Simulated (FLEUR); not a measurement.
## NaFeO2: parallel and opposed starts

Wanted: the moments of NaFeO2 and the energy of each order that was tried.

Method: PBEsol with U = 5.4 eV, J = 0.9 eV on Fe d; all-electron FLAPW, Dirac cores, scalar-relativistic bands, in FLEUR MaX-R8.1.

## Step 1: Starting point

The structure is trigonal, space group R-3m (No. 166). Conventional cell: a = 3.018 Å, b = 3.018 Å, c = 16.011 Å, α = 90.00°, β = 90.00°, γ = 120.00°. Nearest to Na lie 6 O at 2.35 Å. Nearest to Fe lie 6 O at 2.06 Å. Nearest to O lie 3 Fe at 2.06 Å and 3 Na at 2.35 Å. Farther neighbours and most contacts between anions are not listed.

As a file:

```cif
data_structure
_symmetry_space_group_name_H-M 'R-3m:H'
_symmetry_Int_Tables_number 166
_cell_length_a 3.0180
_cell_length_b 3.0180
_cell_length_c 16.0112
_cell_angle_alpha 90.000
_cell_angle_beta 90.000
_cell_angle_gamma 120.000
_cell_volume 126.30
loop_
_atom_site_label
_atom_site_type_symbol
_atom_site_symmetry_multiplicity
_atom_site_Wyckoff_symbol
_atom_site_fract_x
_atom_site_fract_y
_atom_site_fract_z
_atom_site_occupancy
Na1 Na 3 a 0.00000 0.00000 0.00000 1
Fe1 Fe 3 b 0.33333 0.66667 0.16667 1
O1 O 6 c 0.66667 0.33333 0.09847 1
```

The cell comes from a database of computed structures and need not be the stable phase.

## Step 2: Start 1: ferro +

The parallel start comes first: it shows whether parallel moments hold. A Hubbard U acts on the open shell, since semilocal functionals spread its electrons too much.

inpgen writes inp.xml from crystal.txt; cutoffs, mixing, functional, smearing and local orbitals are then set in the file. The k list default-1 (kpts.xml, not shown) is a Γ-centred 8×8×8 mesh; where the ranks do not divide the number of points, some are split in two of half the weight.

The input, inp.xml:

```
<?xml version="1.0" encoding="UTF-8" standalone="no"?>
<fleurInput fleurInputVersion="0.39">
   <comment>
      NaFeO2
   </comment>
   <calculationSetup>
      <cutoffs Kmax="4.38" Gmax="13.1" GmaxXC="13.1" numbands="0"/>
      <scfLoop itmax="130" minDistance="0.0001" maxIterBroyd="15" imix="Anderson" alpha="0.05" precondParam="0.0" spinf="2.0" sdNocoIR="T"/>
      <coreElectrons ctail="T" frcor="F" kcrel="0" coretail_lmax="0"/>
      <xcFunctional name="PBEs" relativisticCorrections="F"/>
      <magnetism jspins="2"/>
      <soc l_soc="F" theta="0.0" phi="0.0" spav="F"/>
      <expertModes spex="0" secvar="F"/>
      <geometryOptimization l_f="F" forcealpha="1.0" forcemix="BFGS" epsdisp="0.00001" epsforce="0.00001"/>
      <ldaU l_linMix="F" mixParam="0.05" spinf="1.0"/>
   </calculationSetup>
   <cell>
      <bzIntegration valenceElectrons="37.0" mode="hist" fermiSmearingEnergy="0.00183747">
         <kPointListSelection listName="default-1"/>
         <xi:include xmlns:xi="http://www.w3.org/2001/XInclude" href="kpts.xml"> </xi:include>
      </bzIntegration>
      <xi:include xmlns:xi="http://www.w3.org/2001/XInclude" href="sym.xml"> </xi:include>
      <bulkLattice scale="1.0">
         <bravaisMatrix>
            <row-1>    2.8516023809385609     1.6463734022510983    10.0855717271345586</row-1>
            <row-2>   -2.8516023809385609     1.6463734022510983    10.0855717271345586</row-2>
            <row-3>    0.0000000000000000    -3.2927468045021966    10.0855717271345586</row-3>
         </bravaisMatrix>
      </bulkLattice>
   </cell>
   <atomSpecies>
      <species name="Sodium (Na)" element="Na" atomicNumber="11">
         <mtSphere radius="2.8" gridPoints="925" logIncrement="0.012"/>
         <atomicCutoffs lmax="10" lnonsphr="8"/>
         <electronConfig flipSpins="F">
            <coreConfig>(1s1/2)</coreConfig>
            <valenceConfig>(2s1/2) (2p1/2) (2p3/2) (3s1/2)</valenceConfig>
            <stateOccupation state="(3s1/2)" spinUp="0.500000" spinDown="0.500000"/>
         </electronConfig>
         <energyParameters s="3" p="3" d="3" f="4"/>
         <lo type="SCLO" l="0" n="2" eDeriv="0"/>
         <lo type="SCLO" l="1" n="2" eDeriv="0"/>
      </species>
      <species name="Iron (Fe) 4.000" element="Fe" atomicNumber="26">
         <mtSphere radius="2.42" gridPoints="801" logIncrement="0.015"/>
         <atomicCutoffs lmax="10" lnonsphr="8"/>
         <electronConfig flipSpins="F">
            <coreConfig>(1s1/2) (2s1/2) (2p1/2) (2p3/2)</coreConfig>
            <valenceConfig>(3s1/2) (3p1/2) (3p3/2) (4s1/2) (3d3/2) (3d5/2)</valenceConfig>
            <stateOccupation state="(3d3/2)" spinUp="2.0" spinDown="0.4"/>
            <stateOccupation state="(3d5/2)" spinUp="3.0" spinDown="0.6"/>
         </electronConfig>
         <energyParameters s="4" p="4" d="3" f="4"/>
         <ldaU l="2" U="5.4" J="0.9" l_amf="F"/>
         <lo type="SCLO" l="0" n="3" eDeriv="0"/>
         <lo type="SCLO" l="1" n="3" eDeriv="0"/>
      </species>
      <species name="Oxygen (O)" element="O" atomicNumber="8">
         <mtSphere radius="1.37" gridPoints="453" logIncrement="0.023"/>
         <atomicCutoffs lmax="6" lnonsphr="4"/>
         <electronConfig flipSpins="F">
            <coreConfig>(1s1/2)</coreConfig>
            <valenceConfig>(2s1/2) (2p1/2) (2p3/2)</valenceConfig>
            <stateOccupation state="(2p1/2)" spinUp="0.666667" spinDown="0.666667"/>
            <stateOccupation state="(2p3/2)" spinUp="1.333333" spinDown="1.333333"/>
         </electronConfig>
         <energyParameters s="2" p="2" d="3" f="4"/>
      </species>
   </atomSpecies>
   <atomGroups>
      <atomGroup species="Sodium (Na)">
         <relPos label="                   1">.0000000000 .0000000000 .0000000000</relPos>
         <force calculate="T" relaxXYZ="TTT"/>
      </atomGroup>
      <atomGroup species="Iron (Fe) 4.000">
         <relPos label="                   2">1.000/2.000 1.000/2.000 1.000/2.000</relPos>
         <force calculate="T" relaxXYZ="TTT"/>
      </atomGroup>
      <atomGroup species="Oxygen (O)">
         <relPos label="                   3">-.2348611600 -.2348611600 -.2348611600</relPos>
         <relPos label="                   4">.2348611600 .2348611600 .2348611600</relPos>
         <force calculate="T" relaxXYZ="TTT"/>
      </atomGroup>
   </atomGroups>
   <output dos="F" band="F" slice="F">
      <bandDOS minEnergy="-.5*Htr" maxEnergy="0.5*Htr" sigma="0.015" storeEVData="T"/>
      <plotting iplot="0" polar="F">
         <plot TwoD="T" vec1="  1.0  0.0  0.0" vec2="  0.0  1.0  0.0" vec3="  0.0  0.0  1.0" zero="  0.0  0.0  0.0" file="plot"/>
      </plotting>
      <moessbauerParams electricFieldGradient="F" isomerShift="F" coreHyperfine="F" valenceHyperfine="F"/>
   </output>
</fleurInput>
```

The input, crystal.txt:

```
NaFeO2
&input film=F cartesian=F /
1.50900299457  0.87122328512  5.33705471700
-1.50900299457  0.87122328512  5.33705471700
0.00000000000  -1.74244657024  5.33705471700
1.8897261246
1.0 1.0 1.0

4
11 0.00000000000  0.00000000000  0.00000000000
26 0.50000000000  0.50000000000  0.50000000000 : 4.000
8 0.76513884000  0.76513884000  0.76513884000
8 0.23486116000  0.23486116000  0.23486116000

&kpt div1=8 div2=8 div3=8 gamma=T /
```

Launch:

```
$ OMP_NUM_THREADS=1 inpgen -f crystal.txt > inpgen.log  # inp.xml is then edited as shown
$ OMP_NUM_THREADS=1 mpirun -n 4 fleur_MPI > fleur.log
```

The program printed:

```text
Welcome to FLEUR        (www.flapw.de)
      MaX-Release 8.1          (www.max-centre.eu)

 ========== k-point set info ==========
 Selected k-point list: default-1
 k-point list type: mesh
 0 x 0 x 0
 Number of k points: 68

 ------------Calculation Setup---------------------------
 Number of MPI-tasks      :            4
 Number of PE/node        :            4
 Number of OMP-threads    :            1
 k-points in parallel     :            4
 pe's per k-point         :            1
 No of k-point loops      :           17
 Eigenvalue solver        :       lapack
 Number of basis functions:          435
 Approximate size of matrices (H+S) per k-point:         0.003 GB
 --------------------------------------------------------
 no density matrix found ... skipping LDA+U
 Reset of history
 Iteration:     1   Distance:      28.84821301 me/bohr^3
 Iteration:     2   Distance:      24.93334845 me/bohr^3
 Iteration:     3   Distance:      20.84482761 me/bohr^3
 Iteration:     4   Distance:      12.20171365 me/bohr^3
 Iteration:     5   Distance:      12.41889321 me/bohr^3
 Iteration:     6   Distance:       3.36802710 me/bohr^3
 Iteration:     7   Distance:       2.78505865 me/bohr^3
 Iteration:     8   Distance:       2.65427444 me/bohr^3
 Iteration:     9   Distance:       0.93020504 me/bohr^3
 Iteration:    10   Distance:       0.48417538 me/bohr^3
 Iteration:    11   Distance:       0.23794280 me/bohr^3
 Iteration:    12   Distance:       0.09853719 me/bohr^3
 Iteration:    13   Distance:       0.04273464 me/bohr^3
 Iteration:    14   Distance:       0.02437843 me/bohr^3
 Iteration:    15   Distance:       0.00703567 me/bohr^3
 Iteration:    16   Distance:       0.00587543 me/bohr^3
 Iteration:    17   Distance:       0.00530638 me/bohr^3
 Iteration:    18   Distance:       0.00381298 me/bohr^3
 Iteration:    19   Distance:       0.00310706 me/bohr^3
 Iteration:    20   Distance:       0.00092361 me/bohr^3
 Iteration:    21   Distance:       0.00020054 me/bohr^3
 Iteration:    22   Distance:       0.00014961 me/bohr^3
 Iteration:    23   Distance:       0.00003087 me/bohr^3

 ********************************************************************
 Run finished successfully
 Stop message:
   all done
 ********************************************************************

--- out.xml (last complete iteration) ---
<iteration numberForCurrentRun="   23" overallNumber="   23">
         [... left out ...]
         <bandgap value="1.6292212969" units="eV"/>
         <sumValenceSingleParticleEnergies value="-17.6344581148" units="Htr"/>
         <FermiEnergy value="0.3807056981" units="Htr"/>
         <valenceDensity>
            <mtCharges spin="1">
               <mtCharge atomType="1" total="4.4443986" s="1.1062303" p="3.1520276" d="0.1136628" f="0.0461685"/>
               <mtCharge atomType="2" total="9.5622155" s="1.2052347" p="3.2717996" d="4.9977325" f="0.0615777"/>
               <mtCharge atomType="3" total="2.3160856" s="0.6863735" p="1.6270004" d="0.0023524" f="0.0002982"/>
            </mtCharges>
            <mtCharges spin="2">
               <mtCharge atomType="1" total="4.4035755" s="1.0956264" p="3.1390939" d="0.1058602" f="0.0406979"/>
               <mtCharge atomType="2" total="5.3047940" s="1.1787572" p="3.2496431" d="0.7972458" f="0.0571430"/>
               <mtCharge atomType="3" total="2.0475794" s="0.6696883" p="1.3765737" d="0.0012146" f="0.0000799"/>
            </mtCharges>
            <spinDependentCharge spin="1" total="21.0000000" interstitial="2.3612146" mtSpheres="18.6387854"/>
            <spinDependentCharge spin="2" total="16.0000000" interstitial="2.1964716" mtSpheres="13.8035284"/>
            <totalCharge value="37.0000000000"/>
         </valenceDensity>
         [... left out ...]
         <allElectronCharges>
            <spinDependentCharge spin="1" total="29.0000000" interstitial="2.3612160" mtSpheres="26.6387840"/>
            <spinDependentCharge spin="2" total="24.0000000" interstitial="2.1964730" mtSpheres="21.8035270"/>
            <totalCharge value="52.9999999982"/>
         </allElectronCharges>
         <magneticMomentsInMTSpheres units="muBohr">
            <globalMagMoment atomType="1" vec="0.00000   0.00000   0.04082"/>
            <localMagMoment atomType="1" vec="0.00000   0.00000   0.04082"/>
            <globalMagMoment atomType="2" vec="0.00000   0.00000   4.25742"/>
            <localMagMoment atomType="2" vec="0.00000   0.00000   4.25742"/>
            <globalMagMoment atomType="3" vec="0.00000   0.00000   0.26851"/>
            <localMagMoment atomType="3" vec="0.00000   0.00000   0.26851"/>
         </magneticMomentsInMTSpheres>
         <moessbauerParams unitsHFF="kG" unitsIS="e/bohr^3" unitsEFG="Htr/bohr^2">
         </moessbauerParams>
         <totalEnergy value="    -1583.6941452166" units="Htr">
            <sumOfEigenvalues value="     -886.5426015562">
               <coreElectrons value="-868.9081434413"/>
               <valenceElectrons value="-17.6344581148"/>
            </sumOfEigenvalues>
            <densityCoulombPotentialIntegral value="-2375.1687995373"/>
            <densityEffectivePotentialIntegral value="-2486.7422155041"/>
            <chargeDenXCDenIntegral value="-85.3768772782"/>
            <FockExchangeEnergyValence value="0.0000000000"/>
            <FockExchangeEnergyCore value="0.0000000000"/>
            <atomTypeDependentContributions atomType="1">
               <electronNucleiInteractionDifferentMTs value="195.5041122015"/>
               <MadelungTerm value="-3.0514964754"/>
            </atomTypeDependentContributions>
            <atomTypeDependentContributions atomType="2">
               <electronNucleiInteractionDifferentMTs value="1518.1758170767"/>
               <MadelungTerm value="-11.2476379224"/>
            </atomTypeDependentContributions>
            <atomTypeDependentContributions atomType="3">
               <electronNucleiInteractionDifferentMTs value="171.5637203532"/>
               <MadelungTerm value="-11.8194180925"/>
            </atomTypeDependentContributions>
            <dftUCorrection value="-0.4297200040"/>
            <tkbTimesEntropy value="0.0000000000"/>
            <freeEnergy value="-1583.6941452166"/>
            <extrapolationTo0K value="-1583.6941452166"/>
         </totalEnergy>
         <ldaUDensityMatrix>
            <densityMatrixFor spin="1" atomType="2" uIndex="1" l="2" U="5.40000000" J="0.90000000">
               (+0.99937,+0.00000) (+0.00000,+0.00000) (+0.00000,+0.00000) (+0.00000,-0.02422) (+0.00000,+0.00000)
               (+0.00000,+0.00000) (+1.00998,+0.00000) (+0.00000,+0.00000) (+0.00000,+0.00000) (+0.00000,+0.02422)
               (+0.00000,+0.00000) (+0.00000,+0.00000) (+0.97903,+0.00000) (+0.00000,+0.00000) (+0.00000,+0.00000)
               (+0.00000,+0.02422) (+0.00000,+0.00000) (+0.00000,+0.00000) (+1.00998,+0.00000) (+0.00000,+0.00000)
               (+0.00000,+0.00000) (+0.00000,-0.02422) (+0.00000,+0.00000) (+0.00000,+0.00000) (+0.99937,+0.00000)
            </densityMatrixFor>
            <densityMatrixFor spin="2" atomType="2" uIndex="1" l="2" U="5.40000000" J="0.90000000">
               (+0.15513,+0.00000) (+0.00000,+0.00000) (+0.00000,+0.00000) (+0.00000,-0.11243) (+0.00000,+0.00000)
               (+0.00000,+0.00000) (+0.21088,+0.00000) (+0.00000,+0.00000) (+0.00000,+0.00000) (+0.00000,+0.11243)
               (+0.00000,+0.00000) (+0.00000,+0.00000) (+0.06524,+0.00000) (+0.00000,+0.00000) (+0.00000,+0.00000)
               (+0.00000,+0.11243) (+0.00000,+0.00000) (+0.00000,+0.00000) (+0.21088,+0.00000) (+0.00000,+0.00000)
               (+0.00000,+0.00000) (+0.00000,-0.11243) (+0.00000,+0.00000) (+0.00000,+0.00000) (+0.15513,+0.00000)
            </densityMatrixFor>
         </ldaUDensityMatrix>
         <ldaUDensityMatrixConvergence>
            <distance spin="1" distance="0.000000"/>
            <distance spin="2" distance="0.000000"/>
         </ldaUDensityMatrixConvergence>
         <densityConvergence units="me/bohr^3">
            <chargeDensity spin="1" distance="0.0000216851"/>
            <chargeDensity spin="2" distance="0.0000210422"/>
            <overallChargeDensity distance="0.0000295522"/>
            <spinDensity distance="0.0000308659"/>
         </densityConvergence>
      </iteration>
```

Wall time 40 s (4 MPI ranks of AMD EPYC 9R45, shared host); peak memory 0.35 GiB; 2.7 min of CPU time.

Spin moment in the muffin-tin sphere by atom:

```csv
atom,spin moment in the muffin-tin sphere (μB)
Na1,0.04
Fe2,4.26
O3,0.27
O4,0.27
```

Numbers from this step:

```yaml
free_energy: -43094.5131 eV
program_s_band_gap_on_this_mesh_in_a_metal_only_a_level_spacing: 1.629 eV
magnetization: 5 μB
final_state: ferromagnetic
```

After 23 cycles the largest moment stands at 4.26 μB.

(Part 1 of 2 ends here.)

[Logs and program files are shortened in this print: banners, set-up blocks, solver, clock and traceback lines can be left out without a mark of their own.]

[Logs are printed without paths, hosts, clocks, repeated set-up lines and the standing remarks that a program may print on its own settings, such as how far it seeks lower states.]

[Hosts, paths, dates, database ids (printed as entryN), source tags and the programs' standing remarks are cut or masked in the printed files.]

[Where a cell is said to come from a database of computed structures, the database is the Materials Project.]
